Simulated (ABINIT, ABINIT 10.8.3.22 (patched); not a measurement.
**How the form of the self-energy moves the gap of Ca2Pb (Fm-3m)**

Wanted: the gap of Ca2Pb (Fm-3m) under several approximations, with cost.

Program: ABINIT 10.8.3.22 (patched build). Level of theory: LDA and many-body steps on it, plane waves. Results are calculated unless marked as measured.

**1. Set-up**

It takes space group Fm-3m (No. 225, cubic). Conventional cell: a = 7.603 Å, b = 7.603 Å, c = 7.603 Å, α = 90.00°, β = 90.00°, γ = 90.00°. Nearest to Ca lie 4 Pb at 3.29 Å. Nearest to Pb lie 8 Ca at 3.29 Å. Farther neighbours are not listed.

The cell and positions are those that the Materials Project relaxed with its own functionals (PBE, PBE+U or r2SCAN), kept fixed. Spin-orbit coupling is left out unless a step names it.

**2. Empty states on the mesh, 2×2×2 mesh, 107 bands**

This step: ABINIT 10.8.3.22 (patched build); DFT, LDA, plane waves, norm-conserving pseudopotentials.

The sums over transitions need many empty states on a uniform mesh; this step solves for them.

run.abi reads:

```
acell 3*1.0 Angstrom
rprim 
  0.000000000000 3.801573480000 3.801573480000
  3.801573480000 0.000000000000 3.801573480000
  3.801573480000 3.801573480000 0.000000000000
ntypat 2
znucl 20 82
natom 3
typat 1 1 2
xred 
  0.750000000000 0.750000000000 0.750000000000
  0.250000000000 0.250000000000 0.250000000000
  0.000000000000 0.000000000000 0.000000000000
pp_dirpath "pseudos"
pseudos "Ca.upf, Pb.upf"
ecut 30
ngkpt 2 2 2
nshiftk 1
shiftk 0 0 0
kptopt 1
chksymbreak 0
iscf -2
irdden 1
istwfk *1
nband 107
nbdbuf 8
tolwfr 1e-09
nstep 60
prtvol 0
indata_prefix "in"
outdata_prefix "out"
tmpdata_prefix "tmp"
```

Launch:

```bash
$ abinit run.abi > log
```

Numbers of over 12 decimals in the logs are rounded to 6 here.

The program printed:

```text
.Version 10.8.3.22 of ABINIT. v10.8.2 released Aug 2026.

 Symmetries : space group Fm -3 m (#225); Bravais cF (face-center cubic)
[... echo of the input left out ...]
== DATASET  1 ==================================================================
-   mpi_nproc: 1, omp_nthreads: -1 (-1 if OMP is not activated)

--- !DatasetInfo
iteration_state: {dtset: 1, }
dimensions: {natom: 3, nkpt: 3, mband: 107, nsppol: 1, nspinor: 1, nspden: 1, mpw: 5817, }
cutoff_energies: {ecut:  30.0, pawecutdg:  -1.0, }
[...]
1.55188    1.55188    1.57461    1.57461    1.57461    1.59073    1.65822    1.65822
   1.65822    1.70465    1.70465    1.72686    1.72686    1.72688    1.72867    1.73296
   1.73296    1.73338    1.74195
 prteigrs : prtvol=0 or 1, do not print more k-points.

== END DATASET(S) ==============================================================
================================================================================

 -outvars: echo values of variables after computation  --------
            nband         107
             nkpt           3
          spgroup         225
 [... the other variables as echoed above ...]

 Calculation completed.
```

Wall time 82 s (1 MPI rank of Intel Xeon Platinum 8375C at 2.90GHz (Ice Lake), shared host); peak memory 0.1 GiB.

Numbers from this step:

```
gap                                                           : 0.6721 eV
k of the valence top                                          : 0.5, 0, 0
k of the conduction bottom                                    : 0.5, 0.5, 0
least direct gap                                              : 0.7222 eV
k points computed                                             : 3
lowest point of the top converged band, above the valence top : 40.03 eV
```

On this mesh the gap is 0.672 eV.

The density comes from a self-consistent run that is not shown.

**3. Screening, 2×2×2 mesh, 99 bands, screening to 122.5 eV**

The RPA dielectric matrix is built and inverted for each q.

This step: RPA screening on LDA, plane waves, norm-conserving pseudopotentials.

Edit run.abi of step 2 so:

```diff
@@ -21,10 +21,11 @@
 chksymbreak 0
-iscf -2
-irdden 1
 istwfk *1
-nband 107
-nbdbuf 8
-tolwfr 1e-09
-nstep 60
-prtvol 0
+occopt 1
+irdwfk 1
+optdriver 3
+nband 99
+ecuteps 4.5
+inclvkb 2
+awtr 1
+symchi 1
 indata_prefix "in"
```

Launch:

```bash
$ abinit run.abi > log
```

The program printed:

```text
.Version 10.8.3.22 of ABINIT. v10.8.2 released Aug 2026.

 Symmetries : space group Fm -3 m (#225); Bravais cF (face-center cubic)
[... echo of the input left out ...]
== DATASET  1 ==================================================================
-   mpi_nproc: 1, omp_nthreads: -1 (-1 if OMP is not activated)

--- !DatasetInfo
iteration_state: {dtset: 1, }
dimensions: {natom: 3, nkpt: 3, mband: 99, nsppol: 1, nspinor: 1, nspden: 1, mpw: 5817, }
cutoff_energies: {ecut:  30.0, pawecutdg:  -1.0, }
electrons: {nelect:   3.40000000E+01, charge:   0.00000000E+00, occopt:   1.00000000E+00, tsmear:   1.00000000E-02, }

 SCREENING: Calculation of the susceptibility and dielectric matrices

 Based on a program developped by R.W. Godby, V. Olevano, G. Onida, and L. Reining.
 Incorporated in ABINIT by V. Olevano, G.-M. Rignanese, and M. Torrent.
.Using double precision arithmetic ; gwpc =  8

[... cell and pseudopotentials left out ...]
--------------------------------------------------------------------------------

 ==== K-mesh for the wavefunctions ====
 Number of points in the irreducible wedge :     3
[... list of points left out ...]
 Together with 48 symmetry operations and time-reversal symmetry
 yields     8 points in the full Brillouin Zone.

 ==== Q-mesh for the screening function ====
 Number of points in the irreducible wedge :     3
[... list of points left out ...]
 Together with 48 symmetry operations and time-reversal symmetry
 yields     8 points in the full Brillouin Zone.

 setmesh: FFT mesh size selected  =    36x   36x   36
          total number of points  =        46656

 vcoul_init : cutoff-mode = AUXILIARY_FUNCTION
 q-points for optical limit:   1
     1)      0.000010    0.000020    0.000030

- screening: taking advantage of time-reversal symmetry
- Maximum band index for partially occupied states nbvw = 17
- Remaining bands to be divided among processors   nbcw = 82
- Number of bands treated by each node ~82

 Number of electrons calculated from density =   34.0000; Expected =   34.0000
 average of density, n =  0.045852
 r_s =    1.7332
 omega_plasma =   20.6555 [eV]

 calculating chi0 at frequencies [eV] :
  1    0.000000E+00    0.000000E+00
  2    0.000000E+00    2.065555E+01

--------------------------------------------------------------------------------
  q-point number  1        q = ( 0.000000, 0.000000, 0.000000) [r.l.u.]
--------------------------------------------------------------------------------
[... chi0 elements left out ...]
 For q-point:  0.000010 0.000020 0.000030
  dielectric constant =  56.9336
  dielectric constant without local fields =  74.3502

  Average fulfillment of the sum rule on Im[epsilon] for q-point    1 :     60.86  [%]
[... wings left out ...]
  q-point number  2        q = ( 0.500000, 0.000000, 0.000000) [r.l.u.]
--------------------------------------------------------------------------------
[... chi0 elements left out ...]
  Average fulfillment of the sum rule on Im[epsilon] for q-point    2 :     69.41  [%]

 [... 1 further q-points ...]
```

It took 29 s on 1 MPI rank; peak memory 0.34 GiB.

This step gave:

| Item | Value |
| --- | --- |
| ε∞ with local fields, on this mesh, along the program's q direction | 56.93 |
| the same without local fields | 74.35 |
| plasma frequency | 20.66 eV |
| plane waves in the screening matrix | 331 |

Local fields lower ε∞ by 23 %. On a Γ-centred mesh this coarse the value itself is usually too large, while a short band sum pulls it down.

**4. G0W0, Godby-Needs plasmon pole**

The self-energy is evaluated for the states that the input lists, and the levels follow from it, in one-shot runs by the linearised quasiparticle equation.

This step: G0W0 on LDA, plane waves, norm-conserving pseudopotentials.

Edit run.abi of step 3 so:

```diff
@@ -24,8 +24,19 @@
 irdwfk 1
-optdriver 3
+optdriver 4
 nband 99
+gwcalctyp 0
+ecutsigx 30
+symsigma 1
+nkptgw 3
+kptgw 
+  0.5000000000 0.0000000000 0.0000000000
+  0.5000000000 0.5000000000 0.0000000000
+  0.0000000000 0.0000000000 0.0000000000
+bdgw 
+  16 20
+  16 19
+  15 20
 ecuteps 4.5
-inclvkb 2
-awtr 1
-symchi 1
+irdscr 1
+ppmodel 1
 indata_prefix "in"
```

Launch:

```bash
$ abinit run.abi > log
```

The program printed:

```text
.Version 10.8.3.22 of ABINIT. v10.8.2 released Aug 2026.

 Symmetries : space group Fm -3 m (#225); Bravais cF (face-center cubic)
[... echo of the input left out ...]
== DATASET  1 ==================================================================
-   mpi_nproc: 1, omp_nthreads: -1 (-1 if OMP is not activated)

--- !DatasetInfo
iteration_state: {dtset: 1, }
dimensions: {natom: 3, nkpt: 3, mband: 99, nsppol: 1, nspinor: 1, nspden: 1, mpw: 5817, }
cutoff_energies: {ecut:  30.0, pawecutdg:  -1.0, }
electrons: {nelect:   3.40000000E+01, charge:   0.00000000E+00, occopt:   1.00000000E+00, tsmear:   1.00000000E-02, }

 SIGMA: Calculation of the GW corrections

 Based on a program developped by R.W. Godby, V. Olevano, G. Onida, and L. Reining.
 Incorporated in ABINIT by V. Olevano, G.-M. Rignanese, and M. Torrent.
.Using double precision arithmetic ; gwpc =  8

[... cell and pseudopotentials left out ...]
--------------------------------------------------------------------------------

 ==== K-mesh for the wavefunctions ====
 Number of points in the irreducible wedge :     3
[... list of points left out ...]
 Together with 48 symmetry operations and time-reversal symmetry
 yields     8 points in the full Brillouin Zone.

 ==== Q-mesh for screening function ====
 Number of points in the irreducible wedge :     3
[... list of points left out ...]
 Together with 48 symmetry operations and time-reversal symmetry
 yields     8 points in the full Brillouin Zone.

 vcoul_init : cutoff-mode = AUXILIARY_FUNCTION
 q-points for optical limit:   1
     1)      0.000010    0.000020    0.000030
 setmesh: FFT mesh size selected  =    50x   50x   50
          total number of points  =       125000

 Number of electrons calculated from density =   34.0000; Expected =   34.0000
 average of density, n =  0.045852
 r_s =    1.7332
 omega_plasma =   20.6555 [eV]

 === KS Band Gaps ===
  >>>> For spin  1
   Minimum direct gap =   0.7222 [eV], located at k-point      :   0.5000  0.5000  0.0000
   Fundamental gap    =   0.6721 [eV], Top of valence bands at :   0.5000  0.0000  0.0000
                                       Bottom of conduction at :   0.5000  0.5000  0.0000
 SIGMA fundamental parameters:
 PLASMON POLE MODEL  1
 number of plane-waves for SigmaX                 5817
 number of plane-waves for SigmaC and W            331
 number of plane-waves for wavefunctions          5817
 number of bands                                    99
 number of independent spin polarizations            1
 number of spinorial components                      1
 number of k-points in IBZ                           3
 number of q-points in IBZ                           3
 number of symmetry operations                      48
 number of k-points in BZ                            8
 number of q-points in BZ                            8
 number of frequencies for dSigma/dE                 9
 frequency step for dSigma/dE [eV]                0.25
 number of omega for Sigma on real axis              0
 max omega for Sigma on real axis  [eV]           0.00
 zcut for avoiding poles [eV]                     0.10

 EPSILON^-1 parameters (SCR file):
 dimension of the eps^-1 matrix on file            331
 dimension of the eps^-1 matrix used               331
 number of plane-waves for wavefunctions          5817
 number of bands                                    99
 number of q-points in IBZ                           3
 number of frequencies                               2
 number of real frequencies                          1
 number of imag frequencies                          1

 matrix elements of self-energy operator (all in [eV])

 Perturbative Calculation

--- !SelfEnergy_ee
iteration_state: {dtset: 1, }
kpoint     : [   0.500,    0.000,    0.000, ]
spin       : 1
KS_gap     :    2.080
QP_gap     :    2.742
Delta_QP_KS:    0.662
data: !SigmaeeData |
     Band     E0 <VxcDFT>   SigX SigC(E0)      Z dSigC/dE  Sig(E)    E-E0       E
       16   3.272 -10.570 -11.729   1.114   0.779  -0.284 -10.605  -0.035   3.237
       17   3.272 -10.570 -11.729   1.114   0.779  -0.284 -10.605  -0.035   3.237
       18   5.351  -9.165  -4.494  -3.864   0.778  -0.285  -8.538   0.628   5.979
       19   5.525 -10.666  -5.051  -4.259   0.762  -0.312  -9.633   1.033   6.558
       20   5.525 -10.666  -5.051  -4.259   0.762  -0.312  -9.633   1.033   6.558

--- !SelfEnergy_ee
iteration_state: {dtset: 1, }
kpoint     : [   0.500,    0.500,    0.000, ]
spin       : 1
KS_gap     :    0.722
QP_gap     :    1.508
Delta_QP_KS:    0.786
data: !SigmaeeData |
     Band     E0 <VxcDFT>   SigX SigC(E0)      Z dSigC/dE  Sig(E)    E-E0       E
       16   3.222  -9.967 -11.595   1.279   0.782  -0.279 -10.240  -0.273   2.948
[...]
--- !SelfEnergy_ee
iteration_state: {dtset: 1, }
kpoint     : [   0.000,    0.000,    0.000, ]
spin       : 1
KS_gap     :    1.100
QP_gap     :    1.473
Delta_QP_KS:    0.373
data: !SigmaeeData |
     Band     E0 <VxcDFT>   SigX SigC(E0)      Z dSigC/dE  Sig(E)    E-E0       E
[...]
18   4.156  -8.714  -4.718  -3.430   0.792  -0.263  -8.266   0.447   4.604
       19   5.088 -11.732  -5.682  -4.343   0.757  -0.321 -10.440   1.293   6.381
       20   5.088 -11.732  -5.682  -4.343   0.757  -0.321 -10.440   1.293   6.381

 New Fermi energy :        1.413643E-01 Ha ,    3.846718E+00 eV

 === QP Band Gaps ===
  >>>> For spin  1
   Minimum direct gap =   1.4731 [eV], located at k-point      :   0.0000  0.0000  0.0000
   Fundamental gap    =   1.2190 [eV], Top of valence bands at :   0.5000  0.0000  0.0000
                                       Bottom of conduction at :   0.5000  0.5000  0.0000

== END DATASET(S) ==============================================================
================================================================================

 -outvars: echo values of variables after computation  --------
           etotal      0.0000000000E+00
            nband          99
             nkpt           3
          spgroup         225
 [... the other variables as echoed above ...]

 Calculation completed.
```

It took 30 s on 1 MPI rank; peak memory 0.37 GiB.

Numbers from this step:

| Property | Result |
| --- | --- |
| G0W0 gap on the points computed | 1.219 eV |
| starting gap on the mesh | 0.6721 eV |
| k of the valence top | 0.5, 0, 0 |
| k of the conduction bottom | 0.5, 0.5, 0 |
| Z at the valence top | 0.779 |
| Z at the conduction bottom | 0.786 |
| least direct G0W0 gap on the computed points | 1.473 eV |

The gap on the mesh goes from 0.67 eV to 1.22 eV, a correction of +0.55 eV.

**5. G0W0, Hybertsen-Louie plasmon pole**

Edit run.abi of step 4 so:

```diff
@@ -40,3 +40,3 @@
 irdscr 1
-ppmodel 1
+ppmodel 2
 indata_prefix "in"
```

Launch:

```bash
$ abinit run.abi > log
```

The program printed:

```text
.Version 10.8.3.22 of ABINIT. v10.8.2 released Aug 2026.

 Symmetries : space group Fm -3 m (#225); Bravais cF (face-center cubic)
[... echo of the input left out ...]
== DATASET  1 ==================================================================
-   mpi_nproc: 1, omp_nthreads: -1 (-1 if OMP is not activated)

--- !DatasetInfo
iteration_state: {dtset: 1, }
dimensions: {natom: 3, nkpt: 3, mband: 99, nsppol: 1, nspinor: 1, nspden: 1, mpw: 5817, }
cutoff_energies: {ecut:  30.0, pawecutdg:  -1.0, }
electrons: {nelect:   3.40000000E+01, charge:   0.00000000E+00, occopt:   1.00000000E+00, tsmear:   1.00000000E-02, }

 SIGMA: Calculation of the GW corrections

 Based on a program developped by R.W. Godby, V. Olevano, G. Onida, and L. Reining.
 Incorporated in ABINIT by V. Olevano, G.-M. Rignanese, and M. Torrent.
.Using double precision arithmetic ; gwpc =  8

[... cell and pseudopotentials left out ...]
--------------------------------------------------------------------------------

 ==== K-mesh for the wavefunctions ====
 Number of points in the irreducible wedge :     3
[... list of points left out ...]
 Together with 48 symmetry operations and time-reversal symmetry
 yields     8 points in the full Brillouin Zone.

 ==== Q-mesh for screening function ====
 Number of points in the irreducible wedge :     3
[... list of points left out ...]
 Together with 48 symmetry operations and time-reversal symmetry
 yields     8 points in the full Brillouin Zone.

 vcoul_init : cutoff-mode = AUXILIARY_FUNCTION
 q-points for optical limit:   1
     1)      0.000010    0.000020    0.000030
 setmesh: FFT mesh size selected  =    50x   50x   50
          total number of points  =       125000

 Number of electrons calculated from density =   34.0000; Expected =   34.0000
[...]
Perturbative Calculation

--- !SelfEnergy_ee
iteration_state: {dtset: 1, }
kpoint     : [   0.500,    0.000,    0.000, ]
spin       : 1
KS_gap     :    2.080
QP_gap     :    2.669
Delta_QP_KS:    0.589
data: !SigmaeeData |
     Band     E0 <VxcDFT>   SigX SigC(E0)      Z dSigC/dE  Sig(E)    E-E0       E
       16   3.272 -10.570 -11.729   0.946   0.828  -0.208 -10.746  -0.176   3.096
       17   3.272 -10.570 -11.729   0.946   0.828  -0.208 -10.746  -0.176   3.096
       18   5.351  -9.165  -4.494  -4.175   0.832  -0.202  -8.752   0.413   5.765
[...]
--- !SelfEnergy_ee
iteration_state: {dtset: 1, }
kpoint     : [   0.500,    0.500,    0.000, ]
spin       : 1
KS_gap     :    0.722
QP_gap     :    1.436
Delta_QP_KS:    0.714
data: !SigmaeeData |
     Band     E0 <VxcDFT>   SigX SigC(E0)      Z dSigC/dE  Sig(E)    E-E0       E
[...]
--- !SelfEnergy_ee
iteration_state: {dtset: 1, }
kpoint     : [   0.000,    0.000,    0.000, ]
spin       : 1
KS_gap     :    1.100
QP_gap     :    1.305
Delta_QP_KS:    0.204
data: !SigmaeeData |
     Band     E0 <VxcDFT>   SigX SigC(E0)      Z dSigC/dE  Sig(E)    E-E0       E
[...]
19   5.088 -11.732  -5.682  -4.448   0.827  -0.209 -10.407   1.326   6.414
       20   5.088 -11.732  -5.682  -4.448   0.827  -0.209 -10.407   1.326   6.414

 New Fermi energy :        1.343696E-01 Ha ,    3.656382E+00 eV

 === QP Band Gaps ===
  >>>> For spin  1
   Minimum direct gap =   1.3048 [eV], located at k-point      :   0.0000  0.0000  0.0000
   Fundamental gap    =   1.1208 [eV], Top of valence bands at :   0.5000  0.0000  0.0000
                                       Bottom of conduction at :   0.5000  0.5000  0.0000

== END DATASET(S) ==============================================================
================================================================================

 -outvars: echo values of variables after computation  --------
           etotal      0.0000000000E+00
            nband          99
             nkpt           3
          spgroup         225
 [... the other variables as echoed above ...]

 Calculation completed.
```

Run time: 30 s. Hardware: 1 MPI rank; peak memory 0.37 GiB.

This step gave:

```
G0W0 gap on the points computed              : 1.121 eV
starting gap on the mesh                     : 0.6721 eV
k of the valence top                         : 0.5, 0, 0
k of the conduction bottom                   : 0.5, 0.5, 0
Z at the valence top                         : 0.828
Z at the conduction bottom                   : 0.835
least direct G0W0 gap on the computed points : 1.305 eV
```

Against G0W0 in ABINIT (2×2×2 mesh, 99 bands, screening to 122.5 eV, Godby-Needs plasmon pole), the gap moves by −0.098 eV.

**6. G0W0, von der Linden-Horsch plasmon pole**

Edit run.abi of step 5 so:

```diff
@@ -40,3 +40,3 @@
 irdscr 1
-ppmodel 2
+ppmodel 3
 indata_prefix "in"
```

Launch:

```bash
$ abinit run.abi > log
```

The program printed:

```text
.Version 10.8.3.22 of ABINIT. v10.8.2 released Aug 2026.

 Symmetries : space group Fm -3 m (#225); Bravais cF (face-center cubic)
[... echo of the input left out ...]
== DATASET  1 ==================================================================
-   mpi_nproc: 1, omp_nthreads: -1 (-1 if OMP is not activated)

--- !DatasetInfo
iteration_state: {dtset: 1, }
dimensions: {natom: 3, nkpt: 3, mband: 99, nsppol: 1, nspinor: 1, nspden: 1, mpw: 5817, }
cutoff_energies: {ecut:  30.0, pawecutdg:  -1.0, }
[...]
Minimum direct gap =   1.4702 [eV], located at k-point      :   0.0000  0.0000  0.0000
   Fundamental gap    =   1.2102 [eV], Top of valence bands at :   0.5000  0.0000  0.0000
                                       Bottom of conduction at :   0.5000  0.5000  0.0000

== END DATASET(S) ==============================================================
================================================================================

 -outvars: echo values of variables after computation  --------
           etotal      0.0000000000E+00
            nband          99
             nkpt           3
          spgroup         225
 [... the other variables as echoed above ...]

 Calculation completed.
```

It took 17 s on 1 MPI rank; peak memory 0.36 GiB.

This step gave:

| Property | Result |
| --- | --- |
| G0W0 gap on the points computed | 1.210 eV |
| starting gap on the mesh | 0.6721 eV |
| k of the valence top | 0.5, 0, 0 |
| k of the conduction bottom | 0.5, 0.5, 0 |
| least direct G0W0 gap on the computed points | 1.471 eV |

Against G0W0 in ABINIT (2×2×2 mesh, 99 bands, screening to 122.5 eV, Godby-Needs plasmon pole), the gap moves by −0.009 eV.

(Part 1 of 2 ends here.)

[Paths, hosts, dates, memory and timing lines, banners, echoed tables and standing remarks are left out of the program output.]

[Logs are printed without paths, hosts, clocks, repeated set-up lines and the standing remarks that a program may print on its own settings, such as how far it seeks lower states.]

[Runs of the session that timed out or met a known fault of the program may be left out.]

[Hosts, paths, dates, database ids (printed as entryN), source tags and the programs' standing remarks are cut or masked in the printed files.]

[G0W0 gaps are taken among the corrected bands and points alone; a level outside them can change the order at an edge.]

[Where the unnamed code stands beside ABINIT at settings called matched, ABINIT's density can come from a denser mesh and the files from another edition; pairs whose starting gaps differed by over 0.03 eV were left out, so agreement reads better than it is.]
